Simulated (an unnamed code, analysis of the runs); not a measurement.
# A homologous series of junctions, from (CH2)3 chain with amine ends, between Au (111) faces with adatoms, part 3 of 4

Wanted: G and thermopower along the series, and a fit against length.

The experiment to be reproduced. Break junctions of alkanediamines with 2 to 8 carbons on gold gave a decay constant of 0.91 ± 0.03 per methylene group (Venkataraman et al., Nano Lett. (2006), arXiv:cond-mat/0603281).

unnamed code; DFT PBE, plane waves, PAW; relaxation of a junction, electrodes held but for their tips (the session's first sound run).

So far, transmission at the energy nearest the Fermi level, one spin: step 3 (the open system, 89 atoms, molecule alkane C3, amine ends …) 0.00697.

## (5) Relaxing the junction, 95 atoms, molecule alkane C5, amine ends, units 5

This step: DFT PBE, plane waves, PAW; relaxation of a junction, electrodes held but for their tips (unnamed code).

System of this step: (CH2)5 chain with amine ends, between Au (111) faces with adatoms. The cell holds 95 atoms: 74 Au, 2 N, 5 C and 14 H. Its edges and angles: a = 8.825 Å, b = 8.825 Å, c = 31.654 Å, α = 90.0°, β = 90.0°, γ = 60.0°. Electrodes: Au (111) 3x3 face with an adatom; the apex atoms were set 10.374 Å apart; the free molecule is NCCCCCN. Regions: lower lead, 37 atoms (37 Au); bridge, 21 atoms (2 N, 5 C and 14 H); upper lead, 37 atoms (37 Au). The structure is stacked along c, and the current runs across the ab planes.

The bridge and the electrodes' tips relax, while 72 atoms stay at the lead's spacing, so that the ends still repeat as a lead.

Contents of input.yaml:

```yaml
crystal:
  lattice:
    - [8.8246926292, 0.0, 0.0]
    - [4.4123463146, 7.6424079975, 0.0]
    - [0.0, 0.0, 31.6541536264]
  atoms:
    - { symbol: Au, position: [0.722222222, 0.722222222, 0.0] }
    - { symbol: Au, position: [0.722222222, 0.055555556, 0.0] }
    - { symbol: Au, position: [0.722222222, 0.388888889, 0.0] }
    - { symbol: Au, position: [0.055555556, 0.722222222, 0.0] }
    - { symbol: Au, position: [0.055555556, 0.055555556, 0.0] }
    - { symbol: Au, position: [0.055555556, 0.388888889, 0.0] }
    - { symbol: Au, position: [0.388888889, 0.722222222, 0.0] }
    - { symbol: Au, position: [0.388888889, 0.055555556, 0.0] }
    - { symbol: Au, position: [0.388888889, 0.388888889, 0.0] }
    - { symbol: Au, position: [0.833333333, 0.833333333, 0.075875575] }
    - { symbol: Au, position: [0.833333333, 0.166666667, 0.075875575] }
    - { symbol: Au, position: [0.833333333, 0.5, 0.075875575] }
    - { symbol: Au, position: [0.166666667, 0.833333333, 0.075875575] }
    - { symbol: Au, position: [0.166666667, 0.166666667, 0.075875575] }
    - { symbol: Au, position: [0.166666667, 0.5, 0.075875575] }
    - { symbol: Au, position: [0.5, 0.833333333, 0.075875575] }
    - { symbol: Au, position: [0.5, 0.166666667, 0.075875575] }
    - { symbol: Au, position: [0.5, 0.5, 0.075875575] }
    - { symbol: Au, position: [0.944444444, 0.944444444, 0.151751151] }
    - { symbol: Au, position: [0.944444444, 0.277777778, 0.151751151] }
    - { symbol: Au, position: [0.944444444, 0.611111111, 0.151751151] }
    - { symbol: Au, position: [0.277777778, 0.944444444, 0.151751151] }
    - { symbol: Au, position: [0.277777778, 0.277777778, 0.151751151] }
    - { symbol: Au, position: [0.277777778, 0.611111111, 0.151751151] }
    - { symbol: Au, position: [0.611111111, 0.944444444, 0.151751151] }
    - { symbol: Au, position: [0.611111111, 0.277777778, 0.151751151] }
    - { symbol: Au, position: [0.611111111, 0.611111111, 0.151751151] }
    - { symbol: Au, position: [0.055555556, 0.055555556, 0.227626726] }
    - { symbol: Au, position: [0.055555556, 0.388888889, 0.227626726] }
    - { symbol: Au, position: [0.055555556, 0.722222222, 0.227626726] }
[... 7 lines left out ...]
    - { symbol: "N", position: [0.623514124, 0.577304742, 0.348229127] }
    - { symbol: C, position: [0.586646297, 0.524859979, 0.388884465] }
    - { symbol: C, position: [0.667687215, 0.574832355, 0.425111842] }
    - { symbol: C, position: [0.629186592, 0.519922976, 0.467842131] }
    - { symbol: C, position: [0.710115492, 0.570233196, 0.504156124] }
    - { symbol: C, position: [0.687213726, 0.506584313, 0.547393674] }
    - { symbol: "N", position: [0.504953033, 0.588344156, 0.560714102] }
    - { symbol: H, position: [0.577162708, 0.708802097, 0.348170891] }
    - { symbol: H, position: [0.755438924, 0.519888819, 0.344091428] }
    - { symbol: H, position: [0.638336476, 0.383246997, 0.38864222] }
    - { symbol: H, position: [0.444633936, 0.587834805, 0.392988911] }
    - { symbol: H, position: [0.809736782, 0.51204232, 0.420613271] }
    - { symbol: H, position: [0.615935601, 0.716696786, 0.424996931] }
    - { symbol: H, position: [0.681504338, 0.37804296, 0.468083875] }
    - { symbol: H, position: [0.487182013, 0.582512347, 0.472068967] }
    - { symbol: H, position: [0.850738326, 0.513652185, 0.498307595] }
    - { symbol: H, position: [0.653877637, 0.712742601, 0.504775372] }
    - { symbol: H, position: [0.743973641, 0.36422029, 0.547111897] }
    - { symbol: H, position: [0.759509107, 0.53597449, 0.571041765] }
    - { symbol: H, position: [0.448502449, 0.721032353, 0.559028679] }
    - { symbol: H, position: [0.43637927, 0.555072909, 0.540551045] }
[... 29 lines left out ...]
    - { symbol: Au, position: [0.611111111, 0.944444444, 0.924124425] }
    - { symbol: Au, position: [0.611111111, 0.277777778, 0.924124425] }
    - { symbol: Au, position: [0.944444444, 0.611111111, 0.924124425] }
    - { symbol: Au, position: [0.944444444, 0.944444444, 0.924124425] }
    - { symbol: Au, position: [0.944444444, 0.277777778, 0.924124425] }
    - { symbol: Au, position: [0.277777778, 0.611111111, 0.924124425] }
    - { symbol: Au, position: [0.277777778, 0.944444444, 0.924124425] }
    - { symbol: Au, position: [0.277777778, 0.277777778, 0.924124425] }
kpoints:
  mp_grid: { grid: [2, 2, 1] }
scf:
  occupations: { method: fermi_dirac, width: 0.1 }
hamiltonian:
  xc: pbe
relax:
  constraints:
    - { sites: [0, 1, 2, 3, 4, 5, 6, 7, 8, 9, 10, 11, 12, 13, 14, 15, 16, 17, 18, 19, 20, 21, 22, 23, 24, 25, 26, 27, 28, 29, 30, 31, 32, 33, 34, 35, 59, 60, 61, 62, 63, 64, 65, 66, 67, 68, 69, 70, 71, 72, 73, 74, 75, 76, 77, 78, 79, 80, 81, 82, 83, 84, 85, 86, 87, 88, 89, 90, 91, 92, 93, 94] }
  f_tol: 0.05
  max_steps: 35
```

Started as:

```bash
$ dft run input.yaml --threads 16 --pin off --max-ram 61440MiB --backend cuda --events-out ev --progress --plain --runs-dir out --max-vram 78GiB
```

Numbers of over 12 decimals in the logs are rounded to 6 here.

The program printed:

```text
[...]
Crystal: 95 atoms, lattice volume = 2134.816 Å³
Basis set: ecut = 420 eV, 41727 PW (Γ), exchange–correlation on 120×120×432 points (8 copies of the dense FFT grid, shifted against one another)
Bands: 870, of which v1, the nominal top of the filled ones, is band 725 counted from 1 (724 counted from 0)
Symmetry: 1 space group operations
[...]
k-points: 4
[...]
- { symbol: Au, position: [0.277777778, 0.277778, 0.696498] }
    - { symbol: Au, position: [0.277777778, 0.611111, 0.696498] }
    - { symbol: Au, position: [0.277778, 0.944444, 0.696498] }
    - { symbol: Au, position: [0.611111111, 0.277778, 0.696498] }
    - { symbol: Au, position: [0.611111111, 0.611111, 0.696498] }
[...]
- { symbol: Au, position: [0.944444, 0.277778, 0.924124] }
    - { symbol: Au, position: [0.277777778, 0.611111, 0.924124] }
    - { symbol: Au, position: [0.277778, 0.944444, 0.924124] }
    - { symbol: Au, position: [0.277777778, 0.277778, 0.924124] }
[key lines of the parts left out:]
SCF converged after 5 iterations
```

Wall time 23 s (1 × NVIDIA GB200 with 16 threads of Arm Neoverse V2, shared host); peak memory 1.8 GiB; 69 s of CPU time.

Relaxation path:

| step | energy less that of the first step (eV) | largest force component (eV/Å) |
| --- | --- | --- |
| 1 | 0.0000 | 1.0593 |
| 2 | -0.1613 | 0.9674 |
| 3 | -0.2380 | 0.2047 |
| 4 | -0.2473 | 0.1110 |
| 5 | -0.2542 | 0.0515 |
| 6 | -0.2564 | 0.0226 |
| 7 | -0.2575 | 0.0313 |
| 8 | -0.2585 | 0.0808 |
| 9 | -0.2592 | 0.0607 |
| 10 | -0.2602 | 0.0247 |
| 11 | -0.2606 | 0.0571 |
| 12 | -0.2611 | 0.0253 |

The atoms that moved most (Å):

| atom | dx | dy | dz | length |
| --- | --- | --- | --- | --- |
| H51 | 0.472 | -0.062 | 0.100 | 0.486 |
| H45 | -0.466 | 0.017 | 0.022 | 0.467 |
| H55 | 0.399 | 0.133 | 0.151 | 0.447 |
| H48 | -0.042 | -0.323 | 0.237 | 0.403 |
| H53 | 0.215 | 0.319 | 0.097 | 0.397 |
| H56 | 0.153 | 0.294 | 0.111 | 0.349 |
| H52 | 0.145 | -0.288 | 0.131 | 0.348 |
| H46 | -0.232 | 0.174 | -0.132 | 0.319 |

The largest force component on a free atom ends at 0.025 eV/Å, under the limit of 0.05. The apex atoms end 10.54 Å apart, and their nearest bridge atoms lie at 2.25 Å (Au–N) and 2.23 Å (Au–N).

## (6) Transmission, 95 atoms, molecule alkane C5, amine ends, units 5

This step: DFT PBE, plane waves, PAW; transmission of a junction between electrodes (unnamed code).

The transmission is computed for this geometry in the same way.

Contents of input.yaml:

```yaml
crystal:
  lattice:
    - [8.8246926292, 0.0, 0.0]
    - [4.4123463146, 7.6424079975, 0.0]
    - [0.0, 0.0, 31.6541536264]
  atoms:
    - { symbol: Au, position: [0.722222222, 0.722222222, 0.0] }
    - { symbol: Au, position: [0.722222222, 0.055555556, 0.0] }
    - { symbol: Au, position: [0.722222222, 0.388888889, 0.0] }
    - { symbol: Au, position: [0.055555556, 0.722222222, 0.0] }
    - { symbol: Au, position: [0.055555556, 0.055555556, 0.0] }
    - { symbol: Au, position: [0.055555556, 0.388888889, 0.0] }
    - { symbol: Au, position: [0.388888889, 0.722222222, 0.0] }
    - { symbol: Au, position: [0.388888889, 0.055555556, 0.0] }
    - { symbol: Au, position: [0.388888889, 0.388888889, 0.0] }
    - { symbol: Au, position: [0.833333333, 0.833333333, 0.075875575] }
    - { symbol: Au, position: [0.833333333, 0.166666667, 0.075875575] }
    - { symbol: Au, position: [0.833333333, 0.5, 0.075875575] }
    - { symbol: Au, position: [0.166666667, 0.833333333, 0.075875575] }
    - { symbol: Au, position: [0.166666667, 0.166666667, 0.075875575] }
    - { symbol: Au, position: [0.166666667, 0.5, 0.075875575] }
    - { symbol: Au, position: [0.5, 0.833333333, 0.075875575] }
    - { symbol: Au, position: [0.5, 0.166666667, 0.075875575] }
    - { symbol: Au, position: [0.5, 0.5, 0.075875575] }
    - { symbol: Au, position: [0.944444444, 0.944444444, 0.151751151] }
    - { symbol: Au, position: [0.944444444, 0.277777778, 0.151751151] }
    - { symbol: Au, position: [0.944444444, 0.611111111, 0.151751151] }
    - { symbol: Au, position: [0.277777778, 0.944444444, 0.151751151] }
    - { symbol: Au, position: [0.277777778, 0.277777778, 0.151751151] }
    - { symbol: Au, position: [0.277777778, 0.611111111, 0.151751151] }
    - { symbol: Au, position: [0.611111111, 0.944444444, 0.151751151] }
    - { symbol: Au, position: [0.611111111, 0.277777778, 0.151751151] }
    - { symbol: Au, position: [0.611111111, 0.611111111, 0.151751151] }
    - { symbol: Au, position: [0.055555556, 0.055555556, 0.227626726] }
    - { symbol: Au, position: [0.055555556, 0.388888889, 0.227626726] }
    - { symbol: Au, position: [0.055555556, 0.722222222, 0.227626726] }
[... 7 lines left out ...]
    - { symbol: "N", position: [0.5940518527, 0.5771313282, 0.3498109083] }
    - { symbol: C, position: [0.5960272938, 0.5113273167, 0.3927795022] }
    - { symbol: C, position: [0.6675200249, 0.581578649, 0.4268332892] }
    - { symbol: C, position: [0.6585612399, 0.5140137718, 0.4707244019] }
    - { symbol: C, position: [0.7170985951, 0.5899650093, 0.5064553046] }
    - { symbol: C, position: [0.7038141701, 0.5252537074, 0.5503697585] }
    - { symbol: "N", position: [0.5225331954, 0.5780037303, 0.5634913992] }
    - { symbol: H, position: [0.5232206487, 0.710967018, 0.3488603294] }
    - { symbol: H, position: [0.7177536145, 0.5426035472, 0.3399156081] }
    - { symbol: H, position: [0.6732111281, 0.3676496509, 0.3914882382] }
    - { symbol: H, position: [0.4609816716, 0.5455593626, 0.400464038] }
    - { symbol: H, position: [0.8037696321, 0.544569467, 0.4193180395] }
    - { symbol: H, position: [0.5917197926, 0.7259133081, 0.4266878844] }
    - { symbol: H, position: [0.7390336777, 0.3699156142, 0.4712541532] }
    - { symbol: H, position: [0.5224095543, 0.5448623905, 0.4762093963] }
    - { symbol: H, position: [0.8542863039, 0.5553921696, 0.5013570941] }
    - { symbol: H, position: [0.6396800095, 0.734241478, 0.5056927318] }
    - { symbol: H, position: [0.7804871888, 0.3816597571, 0.5518736155] }
    - { symbol: H, position: [0.7575756331, 0.5744075784, 0.5745472284] }
    - { symbol: H, position: [0.4475120266, 0.7115013976, 0.564710603] }
    - { symbol: H, position: [0.464630055, 0.5354182597, 0.5423140751] }
[... 29 lines left out ...]
    - { symbol: Au, position: [0.611111111, 0.944444444, 0.924124425] }
    - { symbol: Au, position: [0.611111111, 0.277777778, 0.924124425] }
    - { symbol: Au, position: [0.944444444, 0.611111111, 0.924124425] }
    - { symbol: Au, position: [0.944444444, 0.944444444, 0.924124425] }
    - { symbol: Au, position: [0.944444444, 0.277777778, 0.924124425] }
    - { symbol: Au, position: [0.277777778, 0.611111111, 0.924124425] }
    - { symbol: Au, position: [0.277777778, 0.944444444, 0.924124425] }
    - { symbol: Au, position: [0.277777778, 0.277777778, 0.924124425] }
kpoints:
  mp_grid: { grid: [4, 4, 1] }
scf:
  occupations: { method: fermi_dirac, width: 0.1 }
hamiltonian:
  xc: pbe
output:
  transmission: { leads: [[86, 0]], e_range: [-0.7, 0.7], de: 0.035, kmesh: [4, 4] }
  dos: { projected: true, e_range: [-5, 4] }
  write_potential: true
  write_density: true
  volumetric_format: npy
```

The program printed:

```text
[...]
Crystal: 95 atoms, lattice volume = 2134.816 Å³
Basis set: ecut = 420 eV, 41727 PW (Γ)
Bands: 870, of which v1, the nominal top of the filled ones, is band 725 counted from 1 (724 counted from 0)
Symmetry: 1 space group operations
[...]
k-points: 10 of 16 (time reversal used)
[...]
transmission: 432 of 480 steps passed
[...]
SCF converged after 9 iterations
[...]
--- Transmission ---
  basis      : 595 plane waves across, 48 finite elements along
  points     : 10, standing for a mesh of 4 x 4
  on the GPU : 10 of these points
[...]
filled         : 0.3 meV over the level at which it is neutral
    channels       : 7.687500e0 a spin
[...]
junction   : crystal 0 to crystal 0, -0.50 to 28.75 Å
    transmission   : 8.091116e-5 a spin
[...]
resistance     : 1.0683e2 Ω µm² beyond half of each lead's own
```

Elapsed: 4.5 min, on 1 × NVIDIA GB200 with 16 threads; peak memory 19 GiB.

Transmission, one spin against energy, zero at the Fermi level:

energy (eV), transmission, one spin and a bar from the least value:
```
   -0.700    0.00009 ############
   -0.665    0.00009 ###########
   -0.630    0.00009 ###########
   -0.595    0.00009 ###########
   -0.560    0.00009 ###########
   -0.525    0.00009 ##########
   -0.490    0.00008 ########
   -0.420    0.00008 #####
   -0.385    0.00008 ####
   -0.350    0.00007 ###
   -0.315    0.00007 ###
   -0.280    0.00007 ###
   -0.245    0.00007 ###
   -0.210    0.00007 ###
   -0.175    0.00007 ###
   -0.140    0.00008 ####
   -0.105    0.00008 ####
   -0.070    0.00008 #####
   -0.035    0.00008 #####
    0.000    0.00008 ######
    0.035    0.00008 #######
    0.070    0.00009 #########
    0.105    0.00009 ##########
    0.140    0.00010 ############
    0.175    0.00011 ################
    0.210    0.00014 ##############################
    0.245    0.00012 ######################
    0.280    0.00008 ########
    0.315    0.00007 ##
    0.350    0.00007 #
    0.385    0.00007 
    0.420    0.00007 
    0.490    0.00007 #
    0.525    0.00007 ##
    0.560    0.00007 ###
    0.595    0.00008 ####
    0.630    0.00008 #####
    0.665    0.00008 ######
    0.700    0.00009 ########
```

The conductance is 8.1e-5 G₀. The conductance is 0.012 times that of the last run that gave one. This chain holds gauche bonds, so it is not the stretched conformer. The lead's Hamiltonian steps by 22.6 meV, which the program lets pass, though it counts in the error estimate. The largest term of the program's error estimate is 429 %, from band edges of the leads and from resonances.

## (7) Conductance and thermopower from T(E), 95 atoms

This step: Landauer integrals over the computed T(E), interpolated linearly between its energies (analysis of the runs above).

T(E) held rigid; rough near sharp steps of T(E). Conductance at 300 K against shift of the leads' level:

| shift of the leads' level (eV) | conductance at 300 K (G₀) |
| --- | --- |
| -0.350 | 7.5e-5 |
| -0.300 | 7.4e-5 |
| -0.250 | 7.4e-5 |
| -0.200 | 7.4e-5 |
| -0.150 | 7.5e-5 |
| -0.100 | 7.7e-5 |
| -0.050 | 7.9e-5 |
| 0.000 | 8.2e-5 |
| 0.050 | 8.6e-5 |
| 0.100 | 9.2e-5 |
| 0.150 | 1.0e-4 |
| 0.200 | 1.1e-4 |
| 0.250 | 1.1e-4 |
| 0.300 | 8.4e-5 |
| 0.350 | 7.1e-5 |

The thermopower is -6.64 μV/K. The Lorenz ratio is 1.02, where the Wiedemann-Franz law gives 1. These values rest on a semilocal level alignment and on the mesh across the current. Moving the level by up to 0.1 eV either way gives -12 to -3.2 μV/K.

(Part 3 of 4 ends here.)

[Logs are printed without paths, hosts, clocks, repeated set-up lines and the standing remarks that a program may print on its own settings, such as how far it seeks lower states.]

[Hosts, paths, dates, database ids (printed as entryN), source tags and the programs' standing remarks are cut or masked in the printed files.]
